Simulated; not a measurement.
# Angle-resolved view of the (100) face of Sb (5-atom slab), part 2 of 3

Aim: the bands that angle-resolved photoemission would see on the (100) face of Sb (5-atom slab), and the vacuum level.

DFT, r2SCAN, plane-wave PAW, default files, scalar-relativistic (the session's first sound run).

So far, work function, upper face (eV): step 3 (relaxing the atoms) 4.29.

This is not the structure that Sb takes at ambient pressure and room temperature (space group No. 166); it is a model or a phase of other conditions.

**4. Layer-resolved bands, DOS and potential**

This is the main run. States are solved along the surface zone's path and weighed by where they lie along the normal, since photoemission sees the top layers.

File input.yaml:

```yaml
crystal:
  lattice:
    - [3.16, 0.0, 0.0]
    - [0.0, 3.16, 0.0]
    - [0.0, 0.0, 26.64]
  atoms:
    - { symbol: Sb, position: [1.0, 1.0, 0.7279565074] }
    - { symbol: Sb, position: [1.0, 1.0, 0.6188816541] }
    - { symbol: Sb, position: [1.0, 1.0, 0.5] }
    - { symbol: Sb, position: [1.0, 1.0, 0.3811183459] }
    - { symbol: Sb, position: [1.0, 1.0, 0.2720434926] }
kpoints:
  mp_grid: { grid: [12, 12, 1] }
scf:
  occupations: { method: fermi_dirac, width: 0.05 }
  n_extra_bands: 10
hamiltonian:
  xc: r2scan
  pseudopotentials: { kind: paw }
output:
  forces: true
  write_potential: true
  volumetric_format: []
  efg: { contact_densities: true }
  dos:
    projected: true
    de: 0.05
    e_range: [-30, 12]
    method: { smearing: { sigma: 0.15, scheme: gaussian } }
  eigenstates:
    kpoints:
      - [0.5, 0.5, 0.0]
      - [0.475, 0.475, 0.0]
      - [0.45, 0.45, 0.0]
      - [0.425, 0.425, 0.0]
      - [0.4, 0.4, 0.0]
      - [0.375, 0.375, 0.0]
      # [... 40 more points ...]
      - [0.5, 0.42857143, 0.0]
      - [0.5, 0.46428571, 0.0]
    e_range: [-8.0, 4.0]
    unfold:
      supercell_matrix: [[1, 0, 0], [0, 1, 0], [0, 0, 1]]
      layers:
        axis: 3
        edges: [0.121894, 0.326581, 0.445462, 0.554538, 0.673419, 0.878106]
```

Launch:

```sh
$ dft run input.yaml --threads 4 --pin off --max-ram 8192MiB --backend cpu --events-out ev --progress --plain --runs-dir out
```

It took 20 s on 4 threads of Arm Neoverse V2, shared host; peak memory 1.3 GiB.

Numbers from this step:

| Quantity | Value |
| --- | --- |
| free energy | -32494.8079 eV |
| energy at zero smearing | -32494.7920 eV |
| smearing term TS | 0.03178 eV |
| Fermi energy | 3.675 eV |
| share of occupied states in no projected shell | 0.0029 of the occupied states in the window |
| DOS at the Fermi level | 3.850 states/eV/cell |
| work function, upper face | 4.264 eV |
| work function, lower face | 4.264 eV |

A(k,E), total over k along the path and E. Zero: Fermi level.

Ten even steps from '0' (0.02 eV⁻¹) to '9' (5.14 eV⁻¹), each cell a mean:
```
001200366630004312000000323100
000112457710002330000000241000
000025458421114520000001323000
110024665111211220012222133111
222247772000000331121000023422
012565660000000124200000023410
125765742000000154000000024331
577558401210001232100001224465
987787100122222133212222103779
446884200000000012531100134864
666861120000000005330012344556
579412112000000023344334432365
973000201210001211444444323369
210000120012221002522322233422
100000002100000121132233244101
310000000221112200032223430013
220000000001210000014454200122
222000000000000000001210000222
012100000000000000000000002210
212200000000000000000000022112
121210000000000000000001222121
312120000000000000001122221213
```
Columns: k along the path (Å⁻¹) from 0 to 3.39; rows upwards: E (eV) from -7.7 to 1.71.

A(k,E), top over k along the path and E. Zero: Fermi level.

Ten even steps from '_' (0.00 eV⁻¹) to '@' (1.08 eV⁻¹), each cell a mean:
```
____..::____--******::______--==..::..__________::::--..____
______..::..==**%%**..______..----______________::**..______
________::====**##==--::..::==++--____________..------______
....____::==##**==....::::::..::::____..::----::..--==......
::--::::==@@%%**::____________--==....::..________..--==--::
__..::**##**++++______________..::==::____________..--++..__
..::++%%%%==**==::____________..++++______________::------..
==####**++**--__::--..______..------..________..--::----++==
@@@@##**##**..____..::------::..::==--..::----::..__::**##@@
++==******==::____________________::++--....______::==####++
****++##==..::::__________________====--______..::--====++**
++**##--....__..::______________::----==--::::--====::--**++
##++::______..__..--::..__..::--....--====--====--::----++##
....__________..____::------::____..==::--==--::--------....
________________..______________..__..----::----::----______
::..______________..............______::::::::--==::____..::
::::__________________......__________..--====--..____..::::
----::__________________________________......________::----
__..--..____________________________________________::--..__
::..::::__________________________________________::--::..::
..::..--..______________________________________::--::..::..
::..::..::________________________________..::::--::..::..::
```
Columns: k along the path (Å⁻¹) from 0 to 3.39; rows upwards: E (eV) from -7.7 to 1.71.

A(k,E), middle over k along the path and E. Zero: Fermi level.

Values in eV⁻¹, 12 rows by 16 columns, each cell a mean:
```
0.05 0.21 0.16 0.32 0.67 0.26 0.04 0.20 0.23 0.05 0.02 0.02 0.08 0.45 0.19 0.05
0.04 0.04 0.38 0.53 0.66 0.12 0.07 0.12 0.33 0.04 0.08 0.20 0.31 0.42 0.15 0.04
0.09 0.19 0.42 0.89 0.28 0.03 0.02 0.03 0.32 0.21 0.29 0.18 0.07 0.20 0.26 0.09
0.23 0.35 0.58 0.71 0.30 0.06 0.03 0.04 0.34 0.39 0.04 0.02 0.02 0.13 0.37 0.26
0.62 0.81 0.92 0.22 0.12 0.30 0.30 0.31 0.29 0.33 0.07 0.06 0.07 0.09 0.67 0.61
1.04 0.93 0.49 0.08 0.03 0.03 0.06 0.04 0.04 0.33 0.17 0.07 0.17 0.39 0.43 0.97
0.60 0.39 0.15 0.17 0.06 0.03 0.02 0.03 0.05 0.31 0.49 0.45 0.39 0.29 0.54 0.62
0.16 0.05 0.03 0.12 0.18 0.05 0.05 0.05 0.11 0.28 0.45 0.24 0.42 0.47 0.28 0.19
0.22 0.04 0.01 0.02 0.11 0.24 0.22 0.24 0.18 0.04 0.27 0.47 0.35 0.24 0.07 0.23
0.11 0.15 0.01 0.01 0.01 0.03 0.06 0.04 0.02 0.01 0.08 0.24 0.14 0.04 0.18 0.11
0.39 0.15 0.06 0.00 0.01 0.01 0.01 0.01 0.01 0.01 0.02 0.03 0.03 0.15 0.14 0.39
0.27 0.31 0.15 0.00 0.00 0.00 0.00 0.00 0.00 0.00 0.02 0.13 0.21 0.12 0.38 0.27
```
Columns: k along the path (Å⁻¹) from 0 to 3.39; rows upwards: E (eV) from -7.7 to 1.71.

Peaks of A(k,E) at the labelled points: for each region the eleven nearest the zero at most, each over 6 % of that point's highest, and the highest may be left out; weight and spread sum the levels within three half widths or 0.3 eV, so near peaks share levels. Peaks of the spectral function, the first 40 of 55 rows:

```tsv
point	weight on	E (eV)	A (1/eV)	weight near the peak	rms spread of levels (eV)
M	total	-3.62	6.228	4	0.1
M	total	-3.52	6.28	4	0.1
M	total	-2.82	4.904	2	0
M	total	-2.08	5.462	4	0.153
M	total	-1.8	5.489	4	0.153
M	total	-1.36	2.87	3	0.208
M	total	0	2.252	1	0
M	top	-5.62	0.609	0.267	0
M	top	-4.96	0.459	0.189	0
M	top	-3.48	1.182	0.669	0.095
M	top	-2.82	1.053	0.432	0
M	top	-2.1	1.404	0.895	0.148
M	top	-1.82	1.016	0.895	0.148
M	top	-1.36	0.477	0.485	0.205
M	top	0	0.557	0.251	0
M	middle	-6.78	1.16	0.54	0
M	middle	-4.94	0.486	0.211	0
M	middle	-3.66	1.032	0.454	0.031
M	middle	-2.82	2.286	1.049	0
M	middle	-1.78	1.043	0.689	0.219
M	middle	-1.36	0.629	0.672	0.21
M	middle	0	0.147	0.056	0
Γ	total	-5.22	2.164	1	0
Γ	total	-4.04	2.174	1	0
Γ	total	-1.98	2.153	1	0
Γ	total	0.42	2.167	1	0
Γ	top	-5.22	0.297	0.135	0
Γ	top	-4.04	0.56	0.26	0
Γ	top	-1.98	0.552	0.257	0
Γ	top	0.42	0.545	0.253	0
Γ	middle	-5.22	0.531	0.249	0
Γ	middle	-4.04	0.097	0.04	0
Γ	middle	-1.98	0.68	0.319	0
Γ	middle	0.42	0.132	0.058	0
X	total	-5.56	3.031	2	0.105
X	total	-5.42	3.066	2	0.105
X	total	-4.74	2.444	1	0
X	total	-3.98	2.699	2	0.172
X	total	-3.64	2.824	3	0.3
X	total	-3.26	2.566	2	0.195
```

The DOS has structure finer than the step of the table below, so its rows give means over 2 eV, whole bins alone (the curve runs from -30.0 to 4.42 eV). Peaks (eV: height): total -29.9: 133; Sb 5p -3.2: 4.02, -1.8: 4.56, 0.1: 3.57, 2.0: 3.43; Sb 5s -10.3: 2.49, -9.8: 2.09, -7.2: 0.861, 0.0: 0.411; Sb 4d -29.9: 133.

Table of DOS by E, zero at the Fermi level; means over each step; values in states/eV/cell:

```tsv
E (eV)	total	Sb 5p	Sb 5s	Sb 4d
-14	0	4.9e-6	1.1e-4	0
-12	0.919	0.176	0.741	1.8e-4
-10	2.27	0.448	1.82	0.00185
-8	1.51	0.289	1.22	0.00112
-6	0.531	0.282	0.247	1.7e-4
-4	2.72	2.58	0.118	0.00218
-2	3.38	3.10	0.234	0.00340
0	2.54	2.21	0.262	0.00291
2	2.63	2.26	0.207	0.00209
```

Sums over each group's atoms; a table of it gives point samples, which can step over narrow peaks. The DOS of the group by E, zero at the Fermi level; 7 of 12 lines; values in states/eV:

```tsv
E (eV)	other layers: Sb 5p	layer 3: Sb 5p	other layers: Sb 5s	layer 1: Sb 5p	layer 2: Sb 5p	layer 3: Sb 5s	layer 2: Sb 5s
-14	0	0	0	0	0	0	0
-12	0.0698	0.0280	0.314	0.0320	0.0378	0.0820	0.192
-10	0.184	0.101	0.803	0.0876	0.0963	0.401	0.396
-8	0.107	0.0613	0.534	0.0530	0.0536	0.270	0.255
-6	0.0201	0.0113	0.108	0.00974	0.0104	0.0264	0.0508
-4	0.906	0.570	0.0320	0.459	0.447	0.0277	0.0143
-2	1.62	0.550	0.140	0.823	0.801	0.0712	0.0755
0	1.32	0.651	0.167	0.699	0.616	0.0624	0.102
2	1.28	0.536	0.105	0.622	0.661	0.0542	0.0647
4	1.19	0.500	0.0498	0.550	0.638	0.0155	0.0210
```

Simulated valence spectra by photon energy, shown to 13 eV, since a deeper line would dwarf them at some energies; the 100 % can be that line's tail at the edge; this run's widths, added to any smearing of the DOS itself: Gaussian 0.6 eV, Lorentzian 0.05 eV plus 0.05 an eV of depth. Intensity against binding energy, zero at the Fermi level; values in % of the maximum within 13 eV:

```tsv
binding energy (eV)	21.2 eV	150 eV	600 eV	1486.7 eV	5950 eV
-1.0	1.20	1.34	4.56	3.34	1.81
-0.5	4.69	3.92	8.20	6.98	5.12
0.0	37.2	28.2	41.4	40.5	35.9
0.5	53.9	40.4	58.3	57.6	51.5
1.0	62.5	43.8	65.3	64.8	57.2
1.5	87.9	58.8	88.4	88.2	77.6
2.0	97.2	64.7	97.1	97.0	85.4
2.5	82.6	51.7	80.8	80.6	69.6
3.0	94.4	57.1	90.6	90.7	77.8
3.5	90.7	54.9	87.5	87.5	75.0
4.0	66.2	39.8	65.0	64.6	54.8
4.5	46.3	28.7	47.7	46.8	39.5
5.0	33.3	24.2	38.3	37.1	32.0
5.5	15.5	18.9	26.0	24.2	22.4
6.0	6.28	19.6	22.2	20.0	20.6
6.5	4.69	25.6	26.0	23.5	26.0
7.0	5.43	36.9	34.9	32.0	37.1
7.5	6.83	53.4	47.9	44.6	53.2
8.0	8.72	71.9	62.5	58.7	71.4
8.5	10.3	81.9	70.9	66.8	81.4
9.0	11.5	88.8	77.0	72.8	88.7
9.5	12.2	96.4	83.5	79.0	96.6
10.0	12.0	99.9	86.3	81.6	99.9
10.5	10.3	90.1	78.9	74.3	90.3
11.0	6.84	70.5	64.2	59.8	71.3
11.5	-	55.4	52.7	48.4	56.4
12.0	-	42.2	42.4	38.0	42.9
12.5	-	27.8	31.3	27.0	28.5
```

Maxima picked by a test of local sharpness, so broad peaks and shoulders can be missing; peaks within 0.45 eV of a curve's cut are left out. Valence peaks, by row:

```tsv
photon energy (eV)	binding energy (eV)	height (% of the maximum within 13 eV)	main shell	its share (%)
21.2	3.2	96.54	Sb 5p	99.97
21.2	1.85	100	Sb 5p	99.95
150	10	100	Sb 5s	93.55
150	3.2	58.47	Sb 5p	81.55
150	1.85	66.81	Sb 5p	74.44
150	0.4	40.82	Sb 5p	66.21
600	10	86.38	Sb 5s	79.01
600	3.2	92.7	Sb 5p	86.3
600	1.85	100	Sb 5p	82.67
600	0.4	58.59	Sb 5p	75.96
1487	9.95	81.67	Sb 5s	81.29
1487	3.2	92.85	Sb 5p	88.72
1487	1.85	100	Sb 5p	84.95
1487	0.4	57.83	Sb 5p	78.93
5950	9.95	100	Sb 5s	90.21
5950	3.2	79.74	Sb 5p	86.63
5950	1.85	88.14	Sb 5p	80.73
5950	0.4	51.86	Sb 5p	73.65
```

The planar mean, electrostatic potential oscillates, so the rows of the table below give means over windows of 3.06 Å about each position, cut where the curve ends. Its maxima inside the range that stand out by 2 % of the span (Å: eV): 8.7: 1.88, 11.7: 2.60, 14.9: 2.60, 18.0: 1.88. Its minima: 7.3: -9.05, 10.1: -9.14, 13.3: -9.14, 16.5: -9.14, 19.3: -9.05.

From the Fermi level. The planar mean, electrostatic potential by z; means over each step:

z (Å), planar mean, electrostatic potential (eV) and a bar from the least value:
```
     1.53       4.26 ##############################
     4.59       3.90 #############################
     7.65      -3.56 
    10.71      -3.34 #
    13.77      -3.34 #
    16.83      -3.62 
    19.89      -2.95 ###
    22.95       4.23 ##############################
    26.01       4.26 ##############################
```

Sums over each group's atoms; left-over states aren't shared out by site; the window's lower edge cuts through Sb 4d, whose entries are artefacts of the cut. Site centres, by row:

```tsv
group	element	shell	occupied states	centre of occupied part (eV)	centre up to the window's top (eV)
layer 1	Sb	5s	1.815	-8.652	-7.833
layer 1	Sb	5p	3.165	-3.232	-1.04
layer 1	Sb	4d	9.574	-29.79	-29.78
layer 2	Sb	5s	1.787	-8.783	-7.788
layer 2	Sb	5p	3.155	-3.679	-1.27
layer 2	Sb	4d	6.827	-29.89	-29.88
layer 3	Sb	5s	1.809	-8.734	-7.835
layer 3	Sb	5p	3.176	-3.403	-1.19
layer 3	Sb	4d	7.862	-29.88	-29.87
other layers	Sb	5s	3.602	-8.717	-7.81
other layers	Sb	5p	6.32	-3.455	-1.154
other layers	Sb	4d	16.4	-29.83	-29.82
```

The broadened DOS, unweighted empty DOS by E, zero at the Fermi level; read off at these points:

E (eV), broadened DOS, unweighted empty DOS (states/eV/cell) and a bar:
```
    -0.93       0.00 
    -0.82       0.00 
    -0.62       0.03 
    -0.53       0.08 #
    -0.42       0.19 ##
    -0.33       0.40 ###
    -0.12       1.19 ##########
    -0.03       1.70 ##############
     0.07       2.17 #################
     0.17       2.50 ####################
     0.28       2.64 #####################
     0.38       2.60 #####################
     0.47       2.46 ####################
     0.57       2.31 ###################
     0.78       2.13 #################
     0.88       2.11 #################
     0.97       2.10 #################
     1.07       2.09 #################
     1.27       2.09 #################
     1.38       2.14 #################
     1.48       2.24 ##################
     1.57       2.39 ###################
     1.77       2.77 ######################
     1.88       2.94 ########################
     1.98       3.05 #########################
     2.08       3.09 #########################
     2.27       2.97 ########################
     2.38       2.88 #######################
     2.48       2.81 #######################
     2.67       2.77 ######################
     2.77       2.80 #######################
     2.88       2.87 #######################
     2.98       2.96 ########################
     3.17       3.21 ##########################
     3.27       3.33 ###########################
     3.38       3.43 ############################
     3.48       3.51 ############################
     3.67       3.65 #############################
     3.77       3.74 ##############################
```

The spectra weight each projected shell by its atomic cross section (Dirac–Hartree–Slater) and angular factor, for linear light with the analyser at 30° from the polarisation. Broadening, on top of any smearing of the DOS itself: a Gaussian of 0.6 eV and a Lorentzian of 0.05 eV plus 0.05 times the binding energy (full widths), Fermi edge at 77 K. Each atom is damped by exp[−depth/(λ cos θ)], θ = 0° from the normal, λ from the universal curve. Curves are cut 10 eV under the photon energy, above any shell that the free atom's threshold puts out of reach, or at the lower edge of the window: 11.2 eV at 21.2 eV, 30 eV at 150 eV, 30 eV at 600 eV, 30 eV at 1486.7 eV and 30 eV at 5950 eV. Dipole terms alone, which is rough above 3 keV; no background, satellites or final-state effects.

(Continued in part 3 of 3.)

[Logs are printed without paths, hosts, clocks, repeated set-up lines and the standing remarks that a program may print on its own settings, such as how far it seeks lower states.]

[Hosts, paths, dates, database ids (printed as entryN), source tags and the programs' standing remarks are cut or masked in the printed files.]

[Maps of the electrostatic potential energy from the program leave out the sawtooth potential of an applied field or a dipole correction, so their vacuum need not be flat; work functions include it.]
